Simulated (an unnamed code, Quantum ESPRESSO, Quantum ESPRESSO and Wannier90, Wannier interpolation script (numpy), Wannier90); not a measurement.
# InHg: intrinsic spin Hall effect

Wanted: a Wannier model of InHg with spin–orbit coupling and its spin Hall conductivity.

Program: Quantum ESPRESSO and Wannier90. Level of theory: PBE, plane waves, spinors with spin–orbit coupling; Wannier interpolation. Results are calculated unless marked as measured.

### 1. Set-up

The structure is trigonal, space group R-3m (No. 166). Conventional cell: a = 3.592 Å, b = 3.592 Å, c = 13.072 Å, α = 90.00°, β = 90.00°, γ = 120.00°. In has 6 Hg at 3.01 Å nearest. Hg has 6 In at 3.01 Å nearest. Farther neighbours are not listed.

The cell is taken from the Crystallography Open Database. 

### 2. SCF on spinors

Without spin–orbit coupling the spin Hall conductivity of a non-magnetic crystal vanishes, so the run uses two-component states. It also sets the energy scale for the windows of the Wannier step.

scf.in

```
&control
  calculation = 'scf', prefix = 'w', outdir = './tmp', pseudo_dir = './pseudo'
/
&system
  ibrav = 0, nat = 2, ntyp = 2
  ecutwfc = 60
  occupations = 'smearing', smearing = 'fd', degauss = 0.003675
  nbnd = 47
  noncolin = .true., lspinorb = .true.
/
&electrons
  conv_thr = 1e-09, mixing_beta = 0.4, mixing_mode = 'plain', electron_maxstep = 100
/
CELL_PARAMETERS angstrom
 1.79600000 1.03692108 4.35733333
 -1.79600000 1.03692108 4.35733333
 0.00000000 -2.07384217 4.35733333
ATOMIC_SPECIES
 In 1.0 In.upf
 Hg 1.0 Hg.upf
ATOMIC_POSITIONS crystal
 In 0.50000000 0.50000000 0.50000000
 Hg 0.00000000 0.00000000 0.00000000
K_POINTS automatic
 7 7 7 0 0 0
```

Command:

```console
OMP_NUM_THREADS=1 mpirun -n 2 pw.x -nk 2 -in scf.in > scf.out
```

Output:

```text
[excerpt: banner, timings and solver notes left out]
Program PWSCF v.7.5 starts
     bravais-lattice index     =            0
     lattice parameter (alat)  =       9.1192  a.u.
     unit-cell volume          =     328.5645 (a.u.)^3
     number of atoms/cell      =            2
     number of atomic types    =            2
     number of electrons       =        33.00
     number of Kohn-Sham states=           47
     kinetic-energy cutoff     =      60.0000  Ry
     charge density cutoff     =     240.0000  Ry
     scf convergence threshold =      1.0E-09
     mixing beta               =       0.4000
     number of iterations used =            8  plain     mixing
     Exchange-correlation= PBE
                           (   1   4   3   4   0   0   0)
     Non magnetic calculation with spin-orbit
     celldm(1)=   9.119211  celldm(2)=   0.000000  celldm(3)=   0.000000
     celldm(4)=   0.000000  celldm(5)=   0.000000  celldm(6)=   0.000000
     crystal axes: (cart. coord. in units of alat)
               a(1) = (   0.372176   0.214876   0.902947 )
               a(2) = (  -0.372176   0.214876   0.902947 )
               a(3) = (   0.000000  -0.429751   0.902947 )
     reciprocal axes: (cart. coord. in units 2 pi/alat)
               b(1) = (  1.343452  0.775642  0.369161 )
               b(2) = ( -1.343452  0.775642  0.369161 )
               b(3) = (  0.000000 -1.551284  0.369161 )
     PseudoPot. # 1 for In read from file:
     ./pseudo/In.upf
     Pseudo is Norm-conserving + core correction, Zval = 13.0
     Generated using ONCVPSP code by D. R. Hamann
     PseudoPot. # 2 for Hg read from file:
     ./pseudo/Hg.upf
     Pseudo is Norm-conserving + core correction, Zval = 20.0
     Generated using ONCVPSP code by D. R. Hamann
     atomic species   valence    mass     pseudopotential
     In               13.00     1.00000     In( 1.00)
     Hg               20.00     1.00000     Hg( 1.00)
     12 Sym. Ops., with inversion, found
   Cartesian axes
     site n.     atom                  positions (alat units)
         1        In     tau(   1) = (   0.0000000  -0.0000000   1.3544209  )
         2        Hg     tau(   2) = (   0.0000000   0.0000000   0.0000000  )
     number of k points=    44  Fermi-Dirac smearing, width (Ry)=  0.0037
                       cart. coord. in units 2pi/alat
        k(    1) = (   0.0000000   0.0000000   0.0000000), wk =   0.0029155
        k(    2) = (   0.0000000  -0.2216121   0.0527374), wk =   0.0174927
[... cut ...]
    22.3581  22.3581  22.8235  22.8235  24.3761  24.3761  26.3649
          k = 0.9596 0.5540-0.2109 (  2570 PWs)   bands (ev):
  -102.0954-102.0954 -64.0784 -64.0784 -45.8090 -45.8090 -45.7780 -45.7780
    -2.1061  -2.1061  -2.0855  -2.0855  -1.2788  -1.2788  -1.2524  -1.2524
    -1.1886  -1.1886   4.5369   4.5369   4.7558   4.7558   5.9926   5.9926
     6.4324   6.4324   6.7606   6.7606   7.4588   7.4588   7.9269   7.9269
    13.4706  13.4706  16.8768  16.8768  17.9007  17.9007  21.0837  21.0837
    23.0467  23.0467  23.6218  23.6218  24.5256  24.5256  26.1092
          k =-0.0000 0.0000 0.4746 (  2600 PWs)   bands (ev):
  -102.0955-102.0955 -64.0780 -64.0780 -45.8083 -45.8083 -45.7748 -45.7748
    -2.1020  -2.1020  -2.0904  -2.0904  -1.2714  -1.2714  -1.2449  -1.2449
    -1.2049  -1.2049   4.6661   4.6661   4.7445   4.7445   5.0989   5.0989
     6.1266   6.1266   6.5087   6.5087   6.6892   6.6892   6.8851   6.8851
    20.0658  20.0658  20.7879  20.7879  20.8380  20.8380  21.7782  21.7782
    22.0359  22.0359  22.3550  22.3550  23.6671  23.6671  25.4820
          k =-0.0000 1.3297 0.1582 (  2587 PWs)   bands (ev):
  -102.0955-102.0955 -64.0781 -64.0781 -45.8085 -45.8085 -45.7758 -45.7758
    -2.0982  -2.0982  -2.0900  -2.0900  -1.2675  -1.2675  -1.2381  -1.2381
    -1.2148  -1.2148   4.6401   4.6401   4.7354   4.7354   5.6592   5.6592
     6.1066   6.1066   6.5592   6.5592   6.7184   6.7184   7.0270   7.0270
    17.0272  17.0272  18.7922  18.7922  20.2670  20.2670  22.6063  22.6063
    23.2402  23.2402  23.8324  23.8324  24.3801  24.3806  24.7563
     the Fermi energy is    13.1784 ev
!    total energy              =    -466.56243363 Ry
     estimated scf accuracy    <          1.6E-11 Ry
     smearing contrib. (-TS)   =      -0.00078867 Ry
     internal energy E=F+TS    =    -466.56164496 Ry
     The total energy is F=E-TS. E is the sum of the following terms:
     one-electron contribution =    -190.74975986 Ry
     hartree contribution      =     111.51174062 Ry
     xc contribution           =     -95.41298136 Ry
     ewald contribution        =    -291.91064436 Ry
     convergence has been achieved in  10 iterations
     XML data file, charge density, pseudopotentials, collected wavefunctions
     Called by init_run:
     Called by electrons:
     Called by c_bands:
     Called by *egterg:
     Called by h_psi:
                                        0.00s GPU  (    1030 calls)
     General routines
     Parallel routines
=------------------------------------------------------------------------------=
   JOB DONE.
=------------------------------------------------------------------------------=
=------------------------------------------------------------------------------=
   JOB DONE.
=------------------------------------------------------------------------------=
```

Wall time 2.7 min (2 MPI ranks of Arm Neoverse V1, shared host); 5.4 min of CPU time.

Read from the output:

```yaml
fermi_energy: 13.18 eV
```

The run, held to time reversal, converged; its Fermi energy lies at 13.18 eV on this program's zero.

### 3. Reference path

A path that lies mostly off the mesh serves as the test of the interpolation.

bands.in

```
&control
  calculation = 'bands', prefix = 'w', outdir = './tmp', pseudo_dir = './pseudo', verbosity = 'low'
/
&system
  ibrav = 0, nat = 2, ntyp = 2
  ecutwfc = 60
  occupations = 'smearing', smearing = 'fd', degauss = 0.003675
  nbnd = 47
  noncolin = .true., lspinorb = .true.
/
&electrons
  conv_thr = 1e-09, mixing_beta = 0.4, mixing_mode = 'plain', electron_maxstep = 100, diago_full_acc = .true.
/
CELL_PARAMETERS angstrom
 1.79600000 1.03692108 4.35733333
 -1.79600000 1.03692108 4.35733333
 0.00000000 -2.07384217 4.35733333
ATOMIC_SPECIES
 In 1.0 In.upf
 Hg 1.0 Hg.upf
ATOMIC_POSITIONS crystal
 In 0.50000000 0.50000000 0.50000000
 Hg 0.00000000 0.00000000 0.00000000
K_POINTS crystal_b
6
 0.00000000 0.00000000 0.00000000 10
 0.50000000 0.50000000 0.50000000 10
 0.79557971 0.20442029 0.50000000 10
 0.50000000 -0.20442029 0.20442029 10
 0.50000000 0.00000000 0.00000000 10
 0.00000000 0.00000000 0.00000000 10
```

Command:

```console
OMP_NUM_THREADS=1 mpirun -n 2 pw.x -nk 2 -in bands.in > bands.out
```

Output:

```text
[excerpt: banner, timings and solver notes left out]
[banner, memory and clock lines left out]
     bravais-lattice index     =            0
     lattice parameter (alat)  =       9.1192  a.u.
     unit-cell volume          =     328.5645 (a.u.)^3
     number of atoms/cell      =            2
     number of atomic types    =            2
     number of electrons       =        33.00
     number of Kohn-Sham states=           47
     kinetic-energy cutoff     =      60.0000  Ry
     charge density cutoff     =     240.0000  Ry
     Exchange-correlation= PBE
[...]
k = 0.0000 0.0000 0.0000 (  2583 PWs)   bands (ev):
  -102.0955-102.0955 -64.0781 -64.0781 -45.8082 -45.8082 -45.7748 -45.7748
    -2.1141  -2.1141  -2.1140  -2.1140  -1.3014  -1.3014  -1.2611  -1.2611
    -1.2359  -1.2359   3.3865   3.3865   4.7602   4.7602   4.8122   4.8122
     6.4654   6.4654   6.5760   6.5760   6.7676   6.7676  12.0322  12.0322
    13.7257  13.7257  19.0211  19.0211  19.8303  19.8303  22.4439  22.4439
    22.6356  22.6356  23.7487  23.7487  24.1531  24.1531  24.4665
     XML data file, pseudopotentials, collected wavefunctions
                                        0.00s GPU  (    1463 calls)
                                        0.00s GPU  (    1463 calls)
```

It took 2.6 min on 2 MPI ranks; 5.1 min of CPU time.

### 4. States on the Wannier mesh

This interface needs every point of a uniform mesh, without symmetry, and many empty states for the outer window.

nscf.in

```
&control
  calculation = 'nscf', prefix = 'w', outdir = './tmp', pseudo_dir = './pseudo', verbosity = 'low'
/
&system
  ibrav = 0, nat = 2, ntyp = 2
  ecutwfc = 60
  occupations = 'smearing', smearing = 'fd', degauss = 0.003675
  nbnd = 72
  noncolin = .true., lspinorb = .true.
  nosym = .true., noinv = .true.
/
&electrons
  conv_thr = 1e-09, mixing_beta = 0.4, mixing_mode = 'plain', electron_maxstep = 100, diago_full_acc = .true.
/
CELL_PARAMETERS angstrom
 1.79600000 1.03692108 4.35733333
 -1.79600000 1.03692108 4.35733333
 0.00000000 -2.07384217 4.35733333
ATOMIC_SPECIES
 In 1.0 In.upf
 Hg 1.0 Hg.upf
ATOMIC_POSITIONS crystal
 In 0.50000000 0.50000000 0.50000000
 Hg 0.00000000 0.00000000 0.00000000
K_POINTS crystal
125
 0.0000000000 0.0000000000 0.0000000000 0.00800000
 0.0000000000 0.0000000000 0.2000000000 0.00800000
 0.0000000000 0.0000000000 0.4000000000 0.00800000
 ... (the rest of the uniform mesh)
```

Command:

```console
OMP_NUM_THREADS=1 mpirun -n 2 pw.x -nk 2 -in nscf.in > nscf.out
```

Output:

```text
[excerpt: banner, timings and solver notes left out]
[banner, memory and clock lines left out]
     bravais-lattice index     =            0
     lattice parameter (alat)  =       9.1192  a.u.
     unit-cell volume          =     328.5645 (a.u.)^3
     number of atoms/cell      =            2
     number of atomic types    =            2
     number of electrons       =        33.00
     number of Kohn-Sham states=           72
     kinetic-energy cutoff     =      60.0000  Ry
     charge density cutoff     =     240.0000  Ry
[...]
Dense  grid:    20603 G-vectors     FFT dimensions: (  45,  45,  45)
     The potential is recalculated from file :
     ./tmp/w.save/charge-density
     Starting wfcs are   38 randomized atomic wfcs +   34 random wfcs
     Band Structure Calculation
     End of band structure calculation
     Number of k-points >= 100: set verbosity='high' to print the bands.
     the Fermi energy is    13.1595 ev
     (compare with:    13.1784 eV, computed in scf)
     XML data file, pseudopotentials, collected wavefunctions
                                        0.00s GPU  (    4584 calls)
                                        0.00s GPU  (    4584 calls)
```

The job ended after 15 min (2 MPI ranks; 31 min of CPU time).

### 5. Overlaps, projections and spin matrices

Overlaps between neighbouring points give spreads and the position operator; the spin matrices serve the spin current.

pw2wan.in

```
&inputpp
  outdir = './tmp', prefix = 'w', seedname = 'w'
  write_mmn = .true., write_amn = .true., write_spn = .true., spn_formatted = .true.
/
```

Command:

```console
OMP_NUM_THREADS=1 mpirun -n 2 pw2wannier90.x -in pw2wan.in > pw2wannier90.out
```

Output:

```text
[excerpt: banner, timings and solver notes left out]
[banner, memory and clock lines left out]
     Reading nscf_save data
     ./tmp/w.save/
     IMPORTANT: XC functional enforced from input :
     Exchange-correlation= PBE
                           (   1   4   3   4   0   0   0)
     Any further DFT definition will be discarded
     Please, verify this is what you really want
     Reading collected, re-writing distributed wavefunctions
      Spin CASE ( non-collinear )
  Wannier mode is: standalone
  -----------------
  *** Reading nnkp
  -----------------
[...]
0.000000   -0.000000    1.354421  1  1  1    1.000000
[... cut ...]
  *** Compute  A projections
  Number of local k points =      125
  AMN calculated
  ---------------
  *** Compute  M
  ---------------
  Number of local k points =      125
  MMN calculated
  ------------------
  *** Compute  Spin
  ------------------
  Number of local k points =      125
  SPIN calculated
  *** Orbital terms are not computed
  *** SHC terms are not computed
  ----------------
  *** Write bands
  ----------------
  *** Plot info is not printed
  *** Parity info is not printed
  ------------
  *** Stop pp
  ------------
     Internal routines:
     Internal routines:
```

Elapsed: 84 s, on 2 MPI ranks; 2.8 min of CPU time.

### 6. Wannier90

The subspace is chosen for smoothness across the zone with the frozen states kept; with no localisation steps the functions are the projections of the trial orbitals on that subspace.

w.win

```
num_wann = 26
num_bands = 54
exclude_bands = 1-18
dis_win_max = 36.11
dis_froz_max = 16.18
dis_num_iter = 40
dis_conv_tol = 1e-7
dis_mix_ratio = 0.8
num_iter = 0
conv_tol = 1e-6
conv_window = 4
num_print_cycles = 50
guiding_centres = true
spinors = true
spn_formatted = true
write_u_matrices = true
begin projections
f=0.500000,0.500000,0.500000:s;p
f=0.000000,0.000000,0.000000:s;p;d
end projections
begin unit_cell_cart
ang
 1.79600000 1.03692108 4.35733333
 -1.79600000 1.03692108 4.35733333
 0.00000000 -2.07384217 4.35733333
end unit_cell_cart
begin atoms_frac
In 0.50000000 0.50000000 0.50000000
Hg 0.00000000 0.00000000 0.00000000
end atoms_frac
mp_grid = 5 5 5
begin kpoints
 0.0000000000 0.0000000000 0.0000000000
 0.0000000000 0.0000000000 0.2000000000
 0.0000000000 0.0000000000 0.4000000000
 ... (the rest of the uniform mesh)
end kpoints
```

Command:

```console
OMP_NUM_THREADS=1 mpirun -n 2 wannier90.x w > wannier90.out
```

Output:

```text
[excerpt: banners, tables of k-points and intermediate centres left out]
                                    SYSTEM
                                    ------
                              Lattice Vectors (Ang)
                    a_1     1.796000   1.036921   4.357333
                    a_2    -1.796000   1.036921   4.357333
                    a_3     0.000000  -2.073842   4.357333
                   Unit Cell Volume:      48.68824  (Ang^3)
                        Reciprocal-Space Vectors (Ang^-1)
                    b_1     1.749216   1.009911   0.480660
                    b_2    -1.749216   1.009911   0.480660
                    b_3    -0.000000  -2.019821   0.480660
 *----------------------------------------------------------------------------*
 |   Site       Fractional Coordinate          Cartesian Coordinate (Ang)     |
 +----------------------------------------------------------------------------+
 | in   1   0.50000   0.50000   0.50000   |    0.00000  -0.00000   6.53600    |
 | hg   1   0.00000   0.00000   0.00000   |    0.00000   0.00000   0.00000    |
 *----------------------------------------------------------------------------*
                                ------------
                                K-POINT GRID
[... cut ...]
  WF centre and spread    8  (  0.000000, -0.000000,  6.536000 )     2.57808626
  WF centre and spread    9  ( -0.000000, -0.000000,  0.000000 )     2.04607339
  WF centre and spread   10  (  0.000000,  0.000000, -0.000000 )     2.04607339
  WF centre and spread   11  (  0.000000,  0.000000, -0.000000 )     2.50928591
  WF centre and spread   12  ( -0.000000, -0.000000,  0.000000 )     2.50928591
  WF centre and spread   13  ( -0.000000, -0.000000, -0.000000 )     2.63200085
  WF centre and spread   14  (  0.000000, -0.000000, -0.000000 )     2.63200085
  WF centre and spread   15  (  0.000000, -0.000000,  0.000000 )     2.63200182
  WF centre and spread   16  (  0.000000, -0.000000, -0.000000 )     2.63200182
  WF centre and spread   17  ( -0.000000, -0.000000,  0.000000 )     0.78181732
  WF centre and spread   18  (  0.000000, -0.000000,  0.000000 )     0.78181732
  WF centre and spread   19  (  0.000000,  0.000000,  0.000000 )     0.78023962
  WF centre and spread   20  ( -0.000000, -0.000000,  0.000000 )     0.78023962
  WF centre and spread   21  (  0.000000,  0.000000,  0.000000 )     0.78023962
  WF centre and spread   22  ( -0.000000, -0.000000, -0.000000 )     0.78023962
  WF centre and spread   23  ( -0.000000,  0.000000,  0.000000 )     0.76427788
  WF centre and spread   24  ( -0.000000,  0.000000, -0.000000 )     0.76427788
  WF centre and spread   25  (  0.000000, -0.000000, -0.000000 )     0.76427789
  WF centre and spread   26  (  0.000000,  0.000000, -0.000000 )     0.76427789
  Sum of centres and spreads (  0.000000, -0.000000, 52.288000 )    46.42918581
         Spreads (Ang^2)       Omega I      =    28.830623606
        ================       Omega D      =     0.000867733
                               Omega OD     =    17.597694469
    Final Spread (Ang^2)       Omega Total  =    46.429185808
 Writing checkpoint file w.chk... done
 *---------------------------------------------------------------------------*
 |                               PLOTTING                                    |
 *---------------------------------------------------------------------------*
 *===========================================================================*
 *===========================================================================*
 All done: wannier90 exiting
```

Wannier90's subspace iteration was stopped at its cap, which is common practice; the check of the interpolation is the first test of the model.

Read from the output:

```yaml
gauge_invariant_spread: 28.83 Å²
diagonal_spread: 8.68e-4 Å²
off_diagonal_spread: 17.60 Å²
total_spread: 46.43 Å²
```

(Continued in part 2 of 2.)

[Logs and program files are shortened in this print: banners, set-up blocks, solver, clock and traceback lines can be left out without a mark of their own.]

[Logs are printed without paths, hosts, clocks, repeated set-up lines and the standing remarks that a program may print on its own settings, such as how far it seeks lower states.]

[Hosts, paths, dates, database ids (printed as entryN), source tags and the programs' standing remarks are cut or masked in the printed files.]

[Where a cell is said to come from a database of computed structures, the database is the Materials Project.]

[Lattice constants of own cells that a recipe calls measured were typed without a cited source.]
